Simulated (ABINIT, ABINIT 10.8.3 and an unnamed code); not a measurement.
# Excitons of AlBiO3 (R3c): kernels and approximations

Aim: the absorption spectrum of AlBiO3 (R3c) with electron-hole interaction, and what each part of the kernel does.

Calculated with ABINIT 10.8.3 and the unnamed code; LDA and many-body steps on it, plane waves.

**1. Set-up**

The structure is trigonal, space group R3c (No. 161). The conventional cell has a = 5.415 Å, b = 5.415 Å, c = 13.429 Å, α = 90.00°, β = 90.00°, γ = 120.00°. Al has 6 O at 1.90 to 2.00 Å nearest. Nearest to Bi lie 6 O at 2.35 to 2.48 Å. O has 2 Al at 1.90 to 2.00 Å and 2 Bi at 2.35 to 2.48 Å nearest. Farther neighbours and most contacts between anions are not listed.

The cell and positions are those that the Materials Project relaxed with its own functionals (PBE, PBE+U or r2SCAN), kept fixed. Spin-orbit coupling is left out unless a step names it.

**2. Empty states on the mesh, 2×2×2 mesh, 107 bands**

This step: ABINIT 10.8.3; DFT, LDA, plane waves, norm-conserving pseudopotentials.

The sums over transitions need many empty states on a uniform mesh; this step solves for them.

Contents of run.abi:

```
acell 3*1.0 Angstrom
rprim 
  2.707567034593 1.563214556293 4.476274562592
  -2.707567034593 1.563214556293 4.476274562592
  0.000000000000 -3.126429112520 4.476274562616
ntypat 3
znucl 13 83 8
natom 10
typat 1 1 2 2 3 3 3 3 3 3
xred 
  0.278610000000 0.278610000000 0.278610000000
  0.778610000000 0.778610000000 0.778610000000
  0.005585000000 0.005585000000 0.005585000000
  0.505585000000 0.505585000000 0.505585000000
  0.549875000000 0.084381000000 0.985051000000
  0.049875000000 0.485051000000 0.584381000000
  0.985051000000 0.549875000000 0.084381000000
  0.485051000000 0.584381000000 0.049875000000
  0.584381000000 0.049875000000 0.485051000000
  0.084381000000 0.985051000000 0.549875000000
pp_dirpath "pseudos"
pseudos "Al.upf, Bi.upf, O.upf"
ecut 42
ngkpt 2 2 2
nshiftk 1
shiftk 0 0 0
kptopt 1
chksymbreak 0
iscf -2
irdden 1
istwfk *1
nband 107
nbdbuf 8
tolwfr 1e-09
nstep 60
prtvol 0
indata_prefix "in"
outdata_prefix "out"
tmpdata_prefix "tmp"
```

The run is started by

```sh
OMP_NUM_THREADS=1 mpirun -n 4 abinit run.abi > log
```

Numbers of over 12 decimals in the logs are rounded to 6 here.

Output:

```text
.Version 10.8.3 of ABINIT. v10.8.2 released Aug 2026.

 Symmetries : space group R3 c (#161); Bravais hR (rhombohedral)
[... echo of the input left out ...]
== DATASET  1 ==================================================================
-   mpi_nproc: 4, omp_nthreads: 1 (-1 if OMP is not activated)

--- !DatasetInfo
iteration_state: {dtset: 1, }
dimensions: {natom: 10, nkpt: 4, mband: 107, nsppol: 1, nspinor: 1, nspden: 1, mpw: 9984, }
cutoff_energies: {ecut:  42.0, pawecutdg:  -1.0, }
[...]
1.17775    1.18880    1.19845    1.19845    1.23399    1.23399    1.26011    1.32510
   1.32510    1.36095    1.36095    1.39148    1.43871    1.44075    1.44075    1.47851
   1.47877    1.48394    1.49562
 prteigrs : prtvol=0 or 1, do not print more k-points.

== END DATASET(S) ==============================================================
================================================================================

 -outvars: echo values of variables after computation  --------
            nband         107
             nkpt           4
          spgroup         161
 [... the other variables as echoed above ...]

 Calculation completed.
```

Run time: 43 s. Hardware: 4 MPI ranks of Arm Neoverse V1, shared host; peak memory 0.46 GiB; 2.9 min of CPU time.

Numbers from this step:

```yaml
gap: 2.979 eV
k_of_the_valence_top: 0.5, 0.5, 0
k_of_the_conduction_bottom: 0.5, 0.5, 0
least_direct_gap: 2.979 eV
k_points_computed: 4
lowest_point_of_the_top_converged_band_above_the_valence_top: 29.18 eV
```

On this mesh the gap is 2.979 eV.

The density comes from a self-consistent run that is not shown.

**3. Screening, 2×2×2 mesh, 99 bands, screening to 98 eV**

The RPA dielectric matrix is built and inverted for each q.

This step: RPA screening on LDA, plane waves, norm-conserving pseudopotentials.

Changes to run.abi since step 2:

```diff
@@ -28,10 +28,11 @@
 chksymbreak 0
-iscf -2
-irdden 1
 istwfk *1
-nband 107
-nbdbuf 8
-tolwfr 1e-09
-nstep 60
-prtvol 0
+occopt 1
+irdwfk 1
+optdriver 3
+nband 99
+ecuteps 3.6
+inclvkb 2
+awtr 1
+symchi 1
 indata_prefix "in"
```

Output:

```text
.Version 10.8.3 of ABINIT. v10.8.2 released Aug 2026.

 Symmetries : space group R3 c (#161); Bravais hR (rhombohedral)
[... echo of the input left out ...]
== DATASET  1 ==================================================================
-   mpi_nproc: 4, omp_nthreads: 1 (-1 if OMP is not activated)

--- !DatasetInfo
iteration_state: {dtset: 1, }
dimensions: {natom: 10, nkpt: 4, mband: 99, nsppol: 1, nspinor: 1, nspden: 1, mpw: 9984, }
cutoff_energies: {ecut:  42.0, pawecutdg:  -1.0, }
[...]
--------------------------------------------------------------------------------
[... chi0 elements left out ...]
 For q-point:  0.000010 0.000020 0.000030
  dielectric constant =   7.6292
  dielectric constant without local fields =   8.3973

  Average fulfillment of the sum rule on Im[epsilon] for q-point    1 :     32.07  [%]
[... wings left out ...]
  q-point number  2        q = ( 0.500000, 0.000000, 0.000000) [r.l.u.]
--------------------------------------------------------------------------------
[... chi0 elements left out ...]
  Average fulfillment of the sum rule on Im[epsilon] for q-point    2 :     40.25  [%]

 [... 2 further q-points ...]
```

Run time: 44 s. Hardware: 4 MPI ranks; peak memory 1.8 GiB.

Numbers from this step:

```yaml
eps_infinity_with_local_fields_on_this_mesh_along_the_program_s_q_direction: 7.629
the_same_without_local_fields: 8.397
plasma_frequency: 32.67 eV
plane_waves_in_the_screening_matrix: 259
```

Local fields lower ε∞ by 9 %. On a Γ-centred mesh this coarse the value itself is usually too large, while a short band sum pulls it down.

**4. Self-energy, 2×2×2 mesh, 99 bands, screening to 98 eV**

The self-energy is evaluated for the states that the input lists, and the levels follow from it, in one-shot runs by the linearised quasiparticle equation.

This step: G0W0 on LDA, plane waves, norm-conserving pseudopotentials.

Changes to run.abi since step 3:

```diff
@@ -31,8 +31,17 @@
 irdwfk 1
-optdriver 3
+optdriver 4
 nband 99
+gwcalctyp 0
+ecutsigx 42
+symsigma 1
+nkptgw 2
+kptgw 
+  0.5000000000 0.5000000000 0.0000000000
+  0.0000000000 0.0000000000 0.0000000000
+bdgw 
+  43 46
+  42 46
 ecuteps 3.6
-inclvkb 2
-awtr 1
-symchi 1
+irdscr 1
+ppmodel 1
 indata_prefix "in"
```

Output:

```text
.Version 10.8.3 of ABINIT. v10.8.2 released Aug 2026.

 Symmetries : space group R3 c (#161); Bravais hR (rhombohedral)
[... echo of the input left out ...]
== DATASET  1 ==================================================================
-   mpi_nproc: 4, omp_nthreads: 1 (-1 if OMP is not activated)

--- !DatasetInfo
iteration_state: {dtset: 1, }
dimensions: {natom: 10, nkpt: 4, mband: 99, nsppol: 1, nspinor: 1, nspden: 1, mpw: 9984, }
cutoff_energies: {ecut:  42.0, pawecutdg:  -1.0, }
[...]
Band     E0 <VxcDFT>   SigX SigC(E0)      Z dSigC/dE  Sig(E)    E-E0       E
[...]
45  13.812 -15.512 -10.176  -2.848   0.830  -0.205 -13.448   2.065  15.876
       46  13.812 -15.512 -10.176  -2.848   0.830  -0.205 -13.448   2.065  15.876

== END DATASET(S) ==============================================================
================================================================================

 -outvars: echo values of variables after computation  --------
           etotal      0.0000000000E+00
            nband          99
             nkpt           4
          spgroup         161
 [... the other variables as echoed above ...]

 Calculation completed.
```

It took 9.3 s on 4 MPI ranks; peak memory 1.2 GiB.

This step gave:

| Item | Value |
| --- | --- |
| G0W0 gap on the points computed | 3.978 eV |
| starting gap on the mesh | 2.979 eV |
| k of the valence top | 0.5, 0.5, 0 |
| k of the conduction bottom | 0.5, 0.5, 0 |
| least direct G0W0 gap on the computed points | 3.978 eV |

The gap on the mesh goes from 2.98 eV to 3.98 eV, a correction of +1.00 eV.

The gap opens by 0.999 eV; the next steps shift the empty bands rigidly by 0.999 eV.

**5. Excitons**

Light makes an electron and a hole together. The Bethe-Salpeter equation adds their screened attraction and their exchange, in a window of bands around the gap.

This step: Bethe-Salpeter equation on LDA with a scissors shift, plane waves, norm-conserving pseudopotentials.

Changes to run.abi since step 4:

```diff
@@ -31,17 +31,17 @@
 irdwfk 1
-optdriver 4
-nband 99
-gwcalctyp 0
-ecutsigx 42
-symsigma 1
-nkptgw 2
-kptgw 
-  0.5000000000 0.5000000000 0.0000000000
-  0.0000000000 0.0000000000 0.0000000000
-bdgw 
-  43 46
-  42 46
+optdriver 99
+bs_calctype 1
+mbpt_sciss 0.999 eV
+bs_loband 28
+nband 51
+bs_exchange_term 1
+bs_coulomb_term 11
+bs_coupling 0
+bs_algorithm 1
+bs_freq_mesh 0 10 0.1 eV
+zcut 0.15 eV
 ecuteps 3.6
+ecutwfn 21
+inclvkb 2
 irdscr 1
-ppmodel 1
 indata_prefix "in"
```

Output:

```text
.Version 10.8.3 of ABINIT. v10.8.2 released Aug 2026.

 Symmetries : space group R3 c (#161); Bravais hR (rhombohedral)
[... echo of the input left out ...]
== DATASET  1 ==================================================================
-   mpi_nproc: 4, omp_nthreads: 1 (-1 if OMP is not activated)

--- !DatasetInfo
iteration_state: {dtset: 1, }
dimensions: {natom: 10, nkpt: 4, mband: 51, nsppol: 1, nspinor: 1, nspden: 1, mpw: 3540, }
cutoff_energies: {ecut:  21.0, pawecutdg:  -1.0, }
electrons: {nelect:   8.80000000E+01, charge:   0.00000000E+00, occopt:   1.00000000E+00, tsmear:   1.00000000E-02, }

 Exciton: Calculation of dielectric properties by solving the Bethe-Salpeter equation
 in frequency domain and reciprocal space on a transitions basis set.
 Based on a program developed by L. Reining, V. Olevano, F. Sottile,
 S. Albrecht, and G. Onida. Incorporated in ABINIT by M. Giantomassi.

.Using double precision arithmetic ; gwpc =  8

[... cell and pseudopotentials left out ...]
--------------------------------------------------------------------------------

 ==== K-mesh for the wavefunctions ====
 Number of points in the irreducible wedge :     4
[... list of points left out ...]
 Together with  6 symmetry operations and time-reversal symmetry
 yields     8 points in the full Brillouin Zone.

 ==== Q-mesh for the screening function ====
 Number of points in the irreducible wedge :     4
[... list of points left out ...]
 Together with  6 symmetry operations and time-reversal symmetry
 yields     8 points in the full Brillouin Zone.

 vcoul_init : cutoff-mode = AUXILIARY_FUNCTION
 q-points for optical limit:   1
     1)      0.000010    0.000020    0.000030
 setmesh: FFT mesh size selected  =    30x   30x   30
          total number of points  =        27000

 ==== Fundamental parameters for the solution of the Bethe-Salpeter equation: ====
 Algorithm: Direct diagonalization.
 Dimension of the v, W matrices,  npweps  = 259
 Cutoff for the wavefunctions,    npwwfn  = 3533
 Number of k-points in the IBZ,   nkibz   = 4
 Highest empty band included,     nband   = 51
 === Spin UP ===
 Number of resonant transitions          952
 Lowest occupied state                   28
 Highest occupied state                  44
 Lowest unoccupied state                 45
 Highest unoccupied state                51
 Minimum frequency [eV]           Emin    =   0.00
 Maximum frequency [eV]           Emax    =  10.00
 Frequency step [eV]              dE      =   0.10
 Lorentzian broadening [eV]       eta     =   0.15
 RPA L0 with KS energies and KS wavefunctions
 Scissors operator energy [eV] =          1.00
 Local fields effects (v term) included
 Excitonic effects (W term) included
 Full W_GG' included
 W is read from an external SCR file
 Resonant-only calculation (Hermitian case)

 Calculating epsilon_Macro(q-->0,w), along the following directions:
 q = (  1.331591  0.000000  0.000000) [r.l.u.]
 q = (  0.000000  1.331591  0.000000) [r.l.u.]
 q = (  0.000000  0.000000  1.331591) [r.l.u.]
 q = (  0.814326 -0.814326  0.000000) [r.l.u.]
 q = (  0.470151  0.470151 -0.940302) [r.l.u.]
 q = (  1.346281  1.346281  1.346281) [r.l.u.]
 Number of electrons calculated from density =   87.9473; Expected =   88.0000
 average of density, n =  0.114646
 r_s =    1.2770
 omega_plasma =   32.6615 [eV]

. Writing resonant excitonic Hamiltonian on file out_BSR; file size=   0.01 [Gb].
 Direct diagonalization of the resonant excitonic Hamiltonian, Matrix size= 952
. Using LAPACK sequential version.
 Excitonic eigenvalues in eV up to n=   32
   3.51109   3.51116   3.52419   4.04890   4.10647   4.10683   4.11032   4.13118
   4.15832   4.19250   4.26162   4.26190   4.31713   4.53100   4.53145   4.54876
   4.54908   4.58842   4.59055   4.60402   4.60420   4.61244   4.61253   4.61892
   4.63042   4.63081   4.65207   4.65838   4.66927   4.68376   4.68392   4.90024

 First excitonic eigenvalue=    3.51 [eV]
 Last  excitonic eigenvalue=   15.26 [eV]

 GW  direct gap       3.98  0.00 [eV]
 EXC direct gap       3.51  0.00 [eV]
 EXC binding energy   0.47  0.00 [eV]

 Excitonic eigenvalues up to the GW energy gap [eV]
  1 (  3.51  0.00)
  2 (  3.51  0.00)
  3 (  3.52  0.00)

 Macroscopic dielectric function:
 omega [eV] <KS_RPA_nlf>  <GW_RPA_nlf>  <BSE>
   0.0000   7.0620   0.0000   5.9987   0.0000   6.7580   0.0000
   0.1000   7.0651   0.0093   6.0003   0.0048   6.7606   0.0078
   0.2000   7.0744   0.0187   6.0051   0.0096   6.7684   0.0156
   0.3000   7.0900   0.0283   6.0132   0.0145   6.7813   0.0235
   0.4000   7.1120   0.0381   6.0244   0.0194   6.7996   0.0316
   0.5000   7.1406   0.0483   6.0390   0.0245   6.8232   0.0399
   0.6000   7.1760   0.0588   6.0570   0.0296   6.8525   0.0485
   0.7000   7.2186   0.0699   6.0784   0.0350   6.8876   0.0574
   0.8000   7.2687   0.0817   6.1034   0.0404   6.9287   0.0667
   0.9000   7.3268   0.0943   6.1322   0.0461   6.9761   0.0766

 Writing KS-RPA macroscopic dielectric function without local fields to file: out_RPA_NLF_MDF
 Writing GW-RPA macroscopic dielectric function without local fields to file: out_GW_NLF_MDF
 Writing EXC Macroscopic dielectric function to file: out_EXC_MDF

== END DATASET(S) ==============================================================
================================================================================

 -outvars: echo values of variables after computation  --------
           etotal      0.0000000000E+00
            nband          51
             nkpt           4
          spgroup         161
 [... the other variables as echoed above ...]

 Calculation completed.
```

Run time: 58 s. Hardware: 4 MPI ranks; peak memory 0.56 GiB; 3.9 min of CPU time.

Numbers from this step:

* direct gap of the transition levels: 3.978 eV
* transitions in the window: 952
* first strong exciton (over a fiftieth of the strongest listed): 3.511 eV
* lowest state: 3.511 eV
* binding of the lowest state below the direct gap: 0.4669 eV
* Coulomb term of one mesh cell: 0.5533 eV

The binding is 0.84 times the screened Coulomb term of one mesh cell (0.55 eV), so it is not shown settled.

The lowest state lies at 3.511 eV, 0.467 eV under the direct gap.

Lines within 3 meV are set at the lowest of them, and the highest group, which the list may cut short, is left out. Lines of the exciton spectrum (strongest = 100):

| position (eV) | lines merged | oscillator strength, relative |
| --- | --- | --- |
| 3.511 | 2 | 100 |
| 3.524 | 1 | 41 |
| 4.049 | 1 | 49 |
| 4.106 | 2 | 0.9 |
| 4.110 | 1 | 0.0 |
| 4.131 | 1 | 20 |
| 4.158 | 1 | 0.0 |
| 4.192 | 1 | 0.0 |
| 4.262 | 2 | 14 |
| 4.317 | 1 | 0.0 |
| 4.531 | 2 | 100 |

The ε₂ has structure finer than the step of the table below, so its rows give means over 0.5 eV, whole bins alone (the curve runs from 0 to 10 eV). Peaks (eV: height): BSE 3.50: 14.2, 4.60: 19.8, 6.00: 11.2; no electron-hole interaction 4.00: 9.10, 5.10: 16.5, 5.90: 13.5, 6.50: 10.4, 7.80: 9.81; Kohn-Sham, no shift 3.00: 9.10, 4.10: 16.5, 4.90: 13.5, 5.50: 10.4, 6.80: 9.80.

Mean over the three Cartesian directions of q; broadening 0.15 eV; transition window only. Limits: finite bands, cutoff and mesh; no spin-orbit coupling; coarse k mesh; exciton not shown settled in the k mesh. ε₂ against photon energy; means over each step:

| photon energy (eV) | BSE | no electron-hole interaction | Kohn-Sham, no shift |
| --- | --- | --- | --- |
| 0.5 | 0.0406 | 0.0248 | 0.0491 |
| 1.0 | 0.0888 | 0.0528 | 0.110 |
| 1.5 | 0.157 | 0.0884 | 0.206 |
| 2.0 | 0.274 | 0.140 | 0.413 |
| 2.5 | 0.545 | 0.230 | 1.39 |
| 3.0 | 1.81 | 0.433 | 6.00 |
| 3.5 | 9.23 | 1.41 | 5.29 |
| 4.0 | 7.88 | 6.01 | 12.0 |
| 4.5 | 14.5 | 5.31 | 11.1 |
| 5.0 | 10.8 | 12.0 | 9.74 |
| 5.5 | 8.54 | 11.1 | 8.50 |
| 6.0 | 8.61 | 9.73 | 7.75 |
| 6.5 | 5.72 | 8.50 | 6.79 |
| 7.0 | 4.55 | 7.75 | 7.46 |
| 7.5 | 4.64 | 6.80 | 5.02 |
| 8.0 | 3.60 | 7.45 | 3.14 |
| 8.5 | 2.27 | 5.02 | 1.94 |
| 9.0 | 1.47 | 3.14 | 1.22 |
| 9.5 | 1.50 | 1.94 | 1.55 |

**6. Triplet (no exchange term)**

Changes to run.abi since step 5:

```diff
@@ -34,5 +34,5 @@
 mbpt_sciss 0.999 eV
-bs_loband 28
-nband 51
-bs_exchange_term 1
+bs_loband 33
+nband 50
+bs_exchange_term 0
 bs_coulomb_term 11
@@ -40,3 +40,3 @@
 bs_algorithm 1
-bs_freq_mesh 0 10 0.1 eV
+bs_freq_mesh 0 8 0.05 eV
 zcut 0.15 eV
```

Output:

```text
.Version 10.8.3 of ABINIT. v10.8.2 released Aug 2026.

 Symmetries : space group R3 c (#161); Bravais hR (rhombohedral)
[... echo of the input left out ...]
== DATASET  1 ==================================================================
-   mpi_nproc: 4, omp_nthreads: 1 (-1 if OMP is not activated)

--- !DatasetInfo
iteration_state: {dtset: 1, }
dimensions: {natom: 10, nkpt: 4, mband: 50, nsppol: 1, nspinor: 1, nspden: 1, mpw: 3540, }
cutoff_energies: {ecut:  21.0, pawecutdg:  -1.0, }
electrons: {nelect:   8.80000000E+01, charge:   0.00000000E+00, occopt:   1.00000000E+00, tsmear:   1.00000000E-02, }

 Exciton: Calculation of dielectric properties by solving the Bethe-Salpeter equation
 in frequency domain and reciprocal space on a transitions basis set.
 Based on a program developed by L. Reining, V. Olevano, F. Sottile,
 S. Albrecht, and G. Onida. Incorporated in ABINIT by M. Giantomassi.

.Using double precision arithmetic ; gwpc =  8

[... cell and pseudopotentials left out ...]
--------------------------------------------------------------------------------

 ==== K-mesh for the wavefunctions ====
 Number of points in the irreducible wedge :     4
[... list of points left out ...]
 Together with  6 symmetry operations and time-reversal symmetry
 yields     8 points in the full Brillouin Zone.

 ==== Q-mesh for the screening function ====
 Number of points in the irreducible wedge :     4
[... list of points left out ...]
 Together with  6 symmetry operations and time-reversal symmetry
 yields     8 points in the full Brillouin Zone.

 vcoul_init : cutoff-mode = AUXILIARY_FUNCTION
 q-points for optical limit:   1
     1)      0.000010    0.000020    0.000030
 setmesh: FFT mesh size selected  =    30x   30x   30
          total number of points  =        27000

[...]
q = (  1.346281  1.346281  1.346281) [r.l.u.]
 Number of electrons calculated from density =   87.9473; Expected =   88.0000
 average of density, n =  0.114646
 r_s =    1.2770
 omega_plasma =   32.6615 [eV]

. Writing resonant excitonic Hamiltonian on file out_BSR; file size=   0.00 [Gb].
 Direct diagonalization of the resonant excitonic Hamiltonian, Matrix size= 576
. Using LAPACK sequential version.
 Excitonic eigenvalues in eV up to n=   32
   3.45711   3.45720   3.46558   3.98244   4.01101   4.05221   4.05239   4.09784
   4.09989   4.14317   4.15450   4.15509   4.28184   4.42039   4.42072   4.44791
   4.45965   4.47772   4.47837   4.56389   4.56399   4.56803   4.56810   4.58523
   4.61129   4.61140   4.63694   4.63715   4.63820   4.64421   4.64908   4.83252

 First excitonic eigenvalue=    3.46 [eV]
 Last  excitonic eigenvalue=   11.78 [eV]

 GW  direct gap       3.98  0.00 [eV]
 EXC direct gap       3.46  0.00 [eV]
 EXC binding energy   0.52  0.00 [eV]

 Excitonic eigenvalues up to the GW energy gap [eV]
  1 (  3.46  0.00)
  2 (  3.46  0.00)
  3 (  3.47  0.00)

 Macroscopic dielectric function:
 omega [eV] <KS_RPA_nlf>  <GW_RPA_nlf>  <BSE>
   0.0000   6.7439   0.0000   5.7110   0.0000   6.8613   0.0000
   0.0500   6.7447   0.0046   5.7114   0.0024   6.8620   0.0045
   0.1000   6.7470   0.0092   5.7126   0.0047   6.8643   0.0091
[...]
0.4000   6.7933   0.0377   5.7362   0.0191   6.9099   0.0370
   0.4500   6.8066   0.0426   5.7430   0.0216   6.9230   0.0419

 Writing KS-RPA macroscopic dielectric function without local fields to file: out_RPA_NLF_MDF
 Writing GW-RPA macroscopic dielectric function without local fields to file: out_GW_NLF_MDF
 Writing EXC Macroscopic dielectric function to file: out_EXC_MDF

== END DATASET(S) ==============================================================
================================================================================

 -outvars: echo values of variables after computation  --------
           etotal      0.0000000000E+00
            nband          50
             nkpt           4
          spgroup         161
 [... the other variables as echoed above ...]

 Calculation completed.
```

It took 26 s on 4 MPI ranks; peak memory 0.56 GiB; 1.7 min of CPU time.

The lowest triplet lies at 3.457 eV; without spin-orbit coupling triplets are dark, so no spectrum is read.

(Part 1 of 2 ends here.)

[Paths, hosts, dates, memory and timing lines, banners, echoed tables and standing remarks are left out of the program output.]

[Logs are printed without paths, hosts, clocks, repeated set-up lines and the standing remarks that a program may print on its own settings, such as how far it seeks lower states.]

[Runs of the session that timed out or met a known fault of the program may be left out.]

[Hosts, paths, dates, database ids (printed as entryN), source tags and the programs' standing remarks are cut or masked in the printed files.]

[G0W0 gaps are taken among the corrected bands and points alone; a level outside them can change the order at an edge.]

[Where the unnamed code stands beside ABINIT at settings called matched, ABINIT's density can come from a denser mesh and the files from another edition; pairs whose starting gaps differed by over 0.03 eV were left out, so agreement reads better than it is.]
